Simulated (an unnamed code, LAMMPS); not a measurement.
## A ladder of settings on liquid ethylene carbonate at 313 K (110 atoms)

Aim: see how far forces, energy, pressure and gap of liquid ethylene carbonate at 313 K (110 atoms) move when the settings change, and what each change costs. A setting counts as converged where the r.m.s. difference of forces stays under 1 % of the r.m.s. force.

Main program and level: unnamed code; Kohn-Sham DFT, PBE+D4, PAW (set soft_2), plane waves.

This is a report of a sequence of runs, with most program output left out.

## Step 1: The structure

The cell holds 110 atoms: 33 O, 33 C and 44 H. Cell: a = 10.678 Å, b = 10.678 Å, c = 10.678 Å, α = 90.0°, β = 90.0°, γ = 90.0°. 11 ethylene carbonate placed at random, at 1.32 g/cm³; overlaps pushed apart, then 10 ps at 413 K with MMFF94 bonds, angles, torsions, charges and radii (Halgren, J. Comput. Chem. 17, 490 (1996)) in harmonic and 12-6 forms. Snapshot after 20 ps at 313 K and fixed volume.

What the set-up can't give: The network of contacts between molecules at the start is that of the classical potential that made the cell, and needn't be the one that DFT or experiment would give. The density was typed from a rule of thumb and may lie off the real one at this temperature. Only the Γ point is sampled in the main run, in a cell whose shortest periodic width is 11 Å.

## Step 2: How the cell was made

A classical potential makes the cell.

This step: classical MD, MMFF94 bonds, angles, torsions, charges and radii (Halgren, J. Comput. Chem. 17, 490 (1996)) in harmonic and 12-6 forms (LAMMPS 22 Jul 2025 - Update 4).

The input, in.lmp:

```
# liquid ethylene carbonate
units real
atom_style full
boundary p p p
bond_style harmonic
angle_style harmonic
dihedral_style opls
improper_style harmonic
special_bonds lj 0 0 0.5 coul 0 0 0.75
read_data data.lmp
neigh_modify delay 0 every 1 check yes one 4000
comm_modify cutoff 12.0
timestep 0.5
thermo_style custom step time temp pe press density
thermo_modify norm yes
# push overlapping molecules apart
pair_style soft 2.6
pair_coeff * * 0.0
variable a equal ramp(1,60)
fix ad all adapt 1 pair soft a * * v_a
velocity all create 413 278063 mom yes dist gaussian
fix lim all nve/limit 0.03
fix lan all langevin 413 413 50 278064 zero yes
thermo 1000
run 3000 post no
unfix ad
pair_style lj/cut/coul/long 9.0
pair_modify mix arithmetic tail yes
pair_coeff 1 1 0.0763 2.9870   # O
pair_coeff 2 2 0.0678 3.4070   # C
pair_coeff 3 3 0.0763 3.0430   # O
pair_coeff 4 4 0.0678 3.3680   # C
pair_coeff 5 5 0.0216 2.5400   # H
kspace_style pppm 1.0e-4
# [... 17 lines left out ...]
compute msd all msd com yes
thermo 5000
fix md all nvt temp 313 313 100
run 20000 post no
print "== T313: mean square displacement over the hold $(c_msd[4]:%.2f) A^2"
unfix md
uncompute msd
write_dump all custom T313.dump id type xs ys zs modify sort id
```

Command:

```bash
> lmp -in in.lmp -log none -nocite
```

The input also reads data.lmp (atoms, bonds and types; not printed here).

## Step 3: Plane-wave single point

The first run fixes the reference, at a cutoff of 420 eV.

The input, input.yaml:

```yaml
crystal:
  lattice:
    - [10.67847, 0.0, 0.0]
    - [0.0, 10.67847, 0.0]
    - [0.0, 0.0, 10.67847]
  atoms:
    - { symbol: O, position: [0.31959, 0.21656, 0.64394] }
    - { symbol: C, position: [0.25269, 0.21141, 0.73405] }
    - { symbol: O, position: [0.13503, 0.18267, 0.73786] }
    - { symbol: C, position: [0.0901, 0.21617, 0.86007] }
    - { symbol: C, position: [0.21091, 0.20329, 0.93602] }
    - { symbol: O, position: [0.29733, 0.25379, 0.84398] }
    - { symbol: H, position: [0.05889, 0.31635, 0.85654] }
    - { symbol: H, position: [0.01684, 0.16004, 0.89762] }
    - { symbol: H, position: [0.23852, 0.1085, 0.96665] }
    - { symbol: H, position: [0.21219, 0.26807, 0.01539] }
    - { symbol: O, position: [0.6155, 0.11235, 0.28546] }
    - { symbol: C, position: [0.63857, 0.1532, 0.18399] }
    - { symbol: O, position: [0.64398, 0.2754, 0.14926] }
    - { symbol: C, position: [0.65118, 0.27622, 0.02018] }
    - { symbol: C, position: [0.72006, 0.16352, 0.99284] }
    - { symbol: O, position: [0.68285, 0.08108, 0.09451] }
    - { symbol: H, position: [0.5527, 0.27313, 0.98506] }
    - { symbol: H, position: [0.69805, 0.35988, 0.99349] }
    - { symbol: H, position: [0.81402, 0.19547, 0.01519] }
    - { symbol: H, position: [0.70582, 0.13422, 0.89273] }
    - { symbol: O, position: [0.32383, 0.93549, 0.78737] }
    - { symbol: C, position: [0.33658, 0.8986, 0.67883] }
    - { symbol: O, position: [0.28533, 0.79266, 0.63292] }
    - { symbol: C, position: [0.30851, 0.79984, 0.50954] }
    - { symbol: C, position: [0.43987, 0.85597, 0.50744] }
    - { symbol: O, position: [0.42289, 0.94679, 0.60406] }
    - { symbol: H, position: [0.31045, 0.70995, 0.46856] }
    - { symbol: H, position: [0.23534, 0.85875, 0.46569] }
    - { symbol: H, position: [0.44951, 0.89997, 0.4178] }
    - { symbol: H, position: [0.51879, 0.79686, 0.52918] }
    - { symbol: O, position: [0.84385, 0.32054, 0.42296] }
    - { symbol: C, position: [0.84075, 0.40608, 0.3505] }
    - { symbol: O, position: [0.79951, 0.52347, 0.3773] }
    - { symbol: C, position: [0.84562, 0.59851, 0.27399] }
    - { symbol: C, position: [0.84602, 0.51342, 0.16665] }
    - { symbol: O, position: [0.87051, 0.39423, 0.22709] }
    - { symbol: H, position: [0.79171, 0.68466, 0.2702] }
    - { symbol: H, position: [0.94045, 0.61858, 0.30358] }
    - { symbol: H, position: [0.92121, 0.53065, 0.09846] }
    - { symbol: H, position: [0.75602, 0.50858, 0.11634] }
    - { symbol: O, position: [0.1109, 0.4449, 0.36193] }
    - { symbol: C, position: [0.20698, 0.45909, 0.29783] }
    - { symbol: O, position: [0.22646, 0.44271, 0.1739] }
    - { symbol: C, position: [0.34565, 0.48968, 0.14159] }
    - { symbol: C, position: [0.40944, 0.46731, 0.26164] }
    - { symbol: O, position: [0.31646, 0.49316, 0.34787] }
    - { symbol: H, position: [0.3654, 0.44493, 0.05393] }
    - { symbol: H, position: [0.33938, 0.58924, 0.11404] }
    - { symbol: H, position: [0.48459, 0.53788, 0.26673] }
    - { symbol: H, position: [0.4356, 0.36852, 0.27749] }
    - { symbol: O, position: [0.05139, 0.14792, 0.11506] }
    - { symbol: C, position: [0.09098, 0.13497, 0.22154] }
    - { symbol: O, position: [0.03623, 0.07406, 0.31655] }
    - { symbol: C, position: [0.10364, 0.11056, 0.4227] }
    - { symbol: C, position: [0.23392, 0.13099, 0.37698] }
    - { symbol: O, position: [0.20395, 0.17625, 0.25768] }
    - { symbol: H, position: [0.07267, 0.20026, 0.46175] }
    - { symbol: H, position: [0.10465, 0.02803, 0.49054] }
    - { symbol: H, position: [0.29426, 0.04847, 0.37123] }
    - { symbol: H, position: [0.27841, 0.19741, 0.43897] }
    - { symbol: O, position: [0.24487, 0.8118, 0.23552] }
    - { symbol: C, position: [0.18172, 0.82988, 0.14167] }
    - { symbol: O, position: [0.21254, 0.89874, 0.03909] }
    - { symbol: C, position: [0.10996, 0.87671, 0.96501] }
    - { symbol: C, position: [0.00297, 0.84586, 0.04577] }
    - { symbol: O, position: [0.07003, 0.7777, 0.12999] }
    - { symbol: H, position: [0.08956, 0.95588, 0.90621] }
    - { symbol: H, position: [0.13549, 0.80048, 0.91019] }
    - { symbol: H, position: [0.9411, 0.79226, 0.98871] }
    - { symbol: H, position: [0.95827, 0.92799, 0.08947] }
    - { symbol: O, position: [0.52407, 0.55482, 0.87084] }
    - { symbol: C, position: [0.53781, 0.51823, 0.76399] }
    - { symbol: O, position: [0.56061, 0.39713, 0.73576] }
    - { symbol: C, position: [0.57291, 0.37936, 0.60287] }
    - { symbol: C, position: [0.50633, 0.49137, 0.56286] }
    - { symbol: O, position: [0.52334, 0.58622, 0.65601] }
    - { symbol: H, position: [0.66886, 0.38889, 0.57831] }
    - { symbol: H, position: [0.53849, 0.28945, 0.56466] }
    [... 26 atom lines left out ...]
    - { symbol: C, position: [0.0334, 0.6319, 0.59666] }
    - { symbol: O, position: [0.90369, 0.6117, 0.62815] }
    - { symbol: H, position: [0.18948, 0.49652, 0.63498] }
    - { symbol: H, position: [0.05587, 0.42282, 0.56542] }
    - { symbol: H, position: [0.03562, 0.66663, 0.50348] }
    - { symbol: H, position: [0.0636, 0.7042, 0.6609] }
kpoints:
  mp_grid: { grid: [1, 1, 1] }
hamiltonian:
  xc: pbe
  dispersion: d4
scf:
  occupations: { method: fixed }
output:
  forces: true
  stress: true
  populations: true
  dos:
    method: { smearing: { sigma: 0.15 } }
    de: 0.1
    projected: { site_lists: { C: [C], H: [H], O: [O] } }
  eigenvalues: true
  write_density: true
  write_potential: true
  volumetric_format: npy
  elf: true
```

Command:

```bash
> dft run input.yaml --threads 4 --pin off --max-ram 8192MiB --backend cpu --events-out ev --progress --plain --runs-dir out
```

It took 29 s on 4 threads of Arm Neoverse N1, shared host; peak memory 1.3 GiB; 1.9 min of CPU time.

The program notes that the exchange-correlation potential is rough where the density is thin.

Numbers from this run:

```yaml
free_energy: -27689.1908 eV
free_energy_per_atom: -251.7199 eV/atom
scf_cycles: 10
pressure: 3.586 GPa
r_m_s_force_component: 1.049 eV/Å
longest_force: 4.563 eV/Å
fermi_energy: -0.9036 eV
spacing_of_highest_filled_and_lowest_empty_level: 5.282 eV
spilling_of_the_projection: 0.01358
```

The r.m.s. force component of 1.0 eV/Å and the pressure of 3.6 GPa set the scale for the differences below.

## Step 4: Functional r2SCAN+D4 (500 eV)

The meta-GGA r2SCAN uses the kinetic energy density as well as the density and its gradient. Besides, the parameters of the dispersion term change with the functional and the cutoff goes from 420 to 500 eV.

This step: Kohn-Sham DFT, r2SCAN+D4, PAW (set soft_2), plane waves (unnamed code).

Edit input.yaml of step 3 so:

```diff
@@ -10,3 +10,3 @@
 hamiltonian:
-  xc: pbe
+  xc: r2scan
   dispersion: d4
@@ -23,5 +23 @@
   eigenvalues: true
-  write_density: true
-  write_potential: true
-  volumetric_format: npy
-  elf: true
```

It took 77 s on 4 threads; peak memory 3 GiB.

Forces differ from the reference by 211 meV/Å r.m.s., 20 % of their size; the pressure by -2.2 GPa and the gap by +0.58 eV. It took 77 s and 11 cycles; the reference's time can't be set against it, since the two runs asked for unlike analyses.

## Step 5: Cutoff 500 eV

A higher cutoff tests whether the basis of the reference is converged. It goes from 420 to 500 eV.

This step: Kohn-Sham DFT, PBE+D4, PAW (set soft_2), plane waves (unnamed code).

input.yaml, the sections that differ from step 4:

```yaml
hamiltonian:
  xc: pbe
  dispersion: d4
output:
  forces: true
  stress: true
  populations: true
  dos:
    method: { smearing: { sigma: 0.1 } }
    de: 0.1
    projected: { site_lists: { C: [C], H: [H], O: [O] } }
  eigenvalues: true
basis:
  ecutwfc: "500 eV"
# crystal, kpoints, scf: as in step 4
```

It took 33 s on 4 threads; peak memory 1.6 GiB; 2.1 min of CPU time.

Forces differ from the reference by 4.3 meV/Å r.m.s., 0.41 % of their size, within a tolerance of 1 %; the energy by -3.3 meV/atom.

## Step 6: Cutoff 250 eV

A lower cutoff means fewer plane waves; the question is what that does to the forces. It goes from 420 to 250 eV.

Edit input.yaml of step 5 so:

```diff
@@ -19,3 +19,3 @@
   dos:
-    method: { smearing: { sigma: 0.1 } }
+    method: { smearing: { sigma: 0.15 } }
     de: 0.1
@@ -24,2 +24,2 @@
 basis:
-  ecutwfc: "500 eV"
+  ecutwfc: "250 eV"
```

Wall time 17 s (4 threads); peak memory 0.79 GiB.

The program notes that the cutoff lies under the one recommended for these potentials.

Forces differ from the reference by 334 meV/Å r.m.s., 32 % of their size, far over a tolerance of 1 %; the energy by +750 meV/atom and the pressure by +2.2 GPa. The setting is coarser than the default on purpose.

## Step 7: Support functions high

The cell is solved in localised support functions.

This step: Kohn-Sham DFT, PBE+D4, PAW (set soft_2), localised support functions (high) (unnamed code).

input.yaml, the sections that differ from step 6:

```yaml
scf:
  occupations: { method: fixed }
  eigensolver: { kind: { support_functions: { accuracy: high } } }
  max_iter: 150
output:
  forces: true
  stress: true
  populations: true
  dos:
    method: { smearing: { sigma: 0.1 } }
    de: 0.1
    projected: { site_lists: { C: [C], H: [H], O: [O] } }
  eigenvalues: true
# crystal, kpoints, hamiltonian: as in step 6
# basis: removed
```

It took 9.1 s on 4 threads; peak memory 0.54 GiB.

The run ended with an error.

The program's message: “Error: memory limit exceeded: the `scf loop` phase needs 9.29 GiB against the run's memory maximum of 8.00 GiB; largest carriers: support functions 6.50 GiB, kept support functions 1.05 GiB, density m …”

The refusal is over memory: the job needs 9.29 GiB where 8.00 GiB were allowed.

## Step 8: Support functions high

After the refusal for memory the run is tried again with basis.xc_grid typed, in the hope of saving memory. Against the reference, the basis becomes support functions and the exchange-correlation grid changes.

Edit input.yaml of step 7 so:

```diff
@@ -25 +25,3 @@
   eigenvalues: true
+basis:
+  xc_grid: 1
```

It took 9.1 s on 4 threads; peak memory 0.52 GiB.

The run ended with an error.

The program's message: “Error: memory limit exceeded: the `scf loop` phase needs 9.25 GiB against the run's memory maximum of 8.00 GiB; largest carriers: support functions 6.50 GiB, kept support functions 1.05 GiB, density m …”

The refusal is over memory: the job needs 9.25 GiB where 8.00 GiB were allowed.

## Step 9: K-mesh 2×2×2

Large cells are often run on few k-points; this run checks whether the reference had enough.

This step: Kohn-Sham DFT, PBE+D4, PAW (set soft_2), plane waves (unnamed code).

input.yaml, the sections that differ from step 8:

```yaml
kpoints:
  mp_grid: { grid: [2, 2, 2] }
scf:
  occupations: { method: fixed }
output:
  forces: true
  stress: true
  populations: true
  dos:
    method: { smearing: { sigma: 0.08 } }
    de: 0.1
    projected: { site_lists: { C: [C], H: [H], O: [O] } }
  eigenvalues: true
# crystal, hamiltonian: as in step 8
# basis: removed
```

Wall time 3.6 min (4 threads); peak memory 6.6 GiB.

Forces differ from the reference by 1.8 meV/Å r.m.s., 0.17 % of their size, well within a tolerance of 1 %; the energy by +0.12 meV/atom and the gap by -0.032 eV. It took 3.6 min and 10 cycles; the reference's time can't be set against it, since the two runs asked for unlike analyses.

## Step 10: Functional PBEsol+D4

PBEsol restores the gradient expansion of exchange for slowly varying densities and usually gives shorter bonds in solids than PBE. Besides, the parameters of the dispersion term change with the functional.

This step: Kohn-Sham DFT, PBEsol+D4, PAW (set soft_2), plane waves (unnamed code).

input.yaml, the sections that differ from step 9:

```yaml
kpoints:
  mp_grid: { grid: [1, 1, 1] }
hamiltonian:
  xc: pbesol
  dispersion: d4
output:
  forces: true
  stress: true
  populations: true
  dos:
    method: { smearing: { sigma: 0.1 } }
    de: 0.1
    projected: { site_lists: { C: [C], H: [H], O: [O] } }
  eigenvalues: true
# crystal, scf: as in step 9
```

Elapsed: 28 s, on 4 threads; peak memory 1.3 GiB; 1.8 min of CPU time.

Forces differ from the reference by 163 meV/Å r.m.s., 15 % of their size; the pressure by -1.0 GPa.

## Step 11: Functional PBE0+D4

PBE0 mixes in a quarter of exact exchange at all ranges. Besides, the parameters of the dispersion term change with the functional.

This step: Kohn-Sham DFT, PBE0+D4, PAW (set soft_2), plane waves (unnamed code).

Edit input.yaml of step 10 so:

```diff
@@ -10,3 +10,3 @@
 hamiltonian:
-  xc: pbesol
+  xc: pbe0
   dispersion: d4
@@ -19,3 +19,3 @@
   dos:
-    method: { smearing: { sigma: 0.1 } }
+    method: { smearing: { sigma: 0.08 } }
     de: 0.1
```

It took 7.4 min on 4 threads; peak memory 2.9 GiB.

The program notes that the exchange threshold is loose for the stress and the SCF threshold is loose for the stress.

Forces differ from the reference by 369 meV/Å r.m.s., 35 % of their size; the pressure by -3.6 GPa and the gap by +2.6 eV. It took 7.4 min and 20 cycles; the reference's time can't be set against it, since the two runs asked for unlike analyses.

## Step 12: RPW86 exchange with PBE correlation+rVV10

The model changes to rPW86 exchange with PBE correlation+rVV10: the semilocal functional is swapped along with the treatment of dispersion, so the differences belong to both.

This step: Kohn-Sham DFT, rPW86 exchange with PBE correlation+rVV10, PAW (set soft_2), plane waves (unnamed code).

Edit input.yaml of step 11 so:

```diff
@@ -10,4 +10,4 @@
 hamiltonian:
-  xc: pbe0
-  dispersion: d4
+  xc: { exchange: rpw86, correlation: pbe }
+  dispersion: rvv10
 scf:
```

Run time: 42 s. Hardware: 4 threads; peak memory 1.6 GiB.

Keys that differ from the reference: hamiltonian.dispersion = "rvv10", hamiltonian.xc removed, hamiltonian.xc.correlation = "pbe" and hamiltonian.xc.exchange = "rpw86".

Forces differ from the reference by 159 meV/Å r.m.s., 15 % of their size; the pressure by +0.86 GPa and the gap by -0.14 eV. It took 42 s and 11 cycles; the reference's time can't be set against it, since the two runs asked for unlike analyses.

## Step 13: Other settings

Changed here: crystal.symmetry.detect = false, scf.lower_state_search = "standard" and scf.occupations.method = "tetrahedron_uncorrected".

This step: Kohn-Sham DFT, PBE+D4, PAW (set soft_2), plane waves (unnamed code).

The input, input.yaml:

```yaml
crystal:
  lattice:
    - [10.67847, 0.0, 0.0]
    - [0.0, 10.67847, 0.0]
    - [0.0, 0.0, 10.67847]
  atoms:
    [... the 110 atom lines of step 3 ...]
  symmetry: { detect: false }
kpoints:
  mp_grid: { grid: [1, 1, 1] }
hamiltonian:
  xc: pbe
  dispersion: d4
scf:
  occupations: { method: tetrahedron_uncorrected }
  lower_state_search: standard
output:
  forces: true
  stress: true
  populations: true
  dos:
    method: { smearing: { sigma: 0.1 } }
    de: 0.1
    projected: { site_lists: { C: [C], H: [H], O: [O] } }
  eigenvalues: true
```

Wall time 28 s (4 threads); peak memory 1.3 GiB; 1.8 min of CPU time.

Notices of the run: tetrahedra set aside.

The program set the tetrahedra aside and kept another filling, so they aren't tested. Forces differ from the reference by 0.001 meV/Å r.m.s., 1.0e-4 % of their size.

Runs without a result: support functions high (refused); support functions high (refused).

## Step 14: Cost against change

Differences are against the plane-wave reference (Kohn-Sham DFT, PBE+D4, PAW (set soft_2), plane waves), whose r.m.s. force component is 1.05 eV/Å. Energies are set beside the reference only for runs with its functional, potentials and electron count. The program adds a Pulay correction for the finite basis to its stress, so pressure follows the cutoff otherwise than in a code without one. Times are for 4 threads of Arm Neoverse N1, shared host. The reference's time includes ELF and grids, which some other runs skip.

```csv
run,"Δ force, r.m.s. (meV/Å)",share of r.m.s. force (%),Δ energy (meV/atom),Δ pressure (GPa),Δ gap (eV),cycles,time,host memory (GiB)
reference,-,-,-,-,-,10,29 s,1.3
functional r2SCAN+D4 (500 eV),211,20.1,-,-2.23,0.578,11,77 s,3.0
cutoff 500 eV,4.28,0.407,-3.26,-0.0149,1.0e-4,10,33 s,1.6
cutoff 250 eV,334,31.9,750,2.22,-0.0036,11,17 s,0.79
k-mesh 2×2×2,1.81,0.172,0.123,-8.0e-4,-0.0322,10,3.6 min,6.6
functional PBEsol+D4,163,15.5,-,-1.04,-0.0049,10,28 s,1.3
functional PBE0+D4,369,35.1,-,-3.65,2.65,20,7.4 min,2.9
rPW86 exchange with PBE correlation+rVV10,159,15.1,-,0.857,-0.139,11,42 s,1.6
"crystal.symmetry.detect = false, scf.lower_state_search = "standard" and scf.occupations.method = "tetrahedron_uncorrected"",0.001,1.0e-4,-,0,0,10,28 s,1.3
```

[end of part 1 of 2]

[Logs are printed without paths, hosts, clocks, repeated set-up lines and the standing remarks that a program may print on its own settings, such as how far it seeks lower states.]

[Hosts, paths, dates, database ids (printed as entryN), source tags and the programs' standing remarks are cut or masked in the printed files.]

[The MMFF94 radii named for the starting cell were scaled by 0.96; in molecules described by MMFF94, hydrogen bound to N, O or S took a small fixed 12-6 site in their place.]
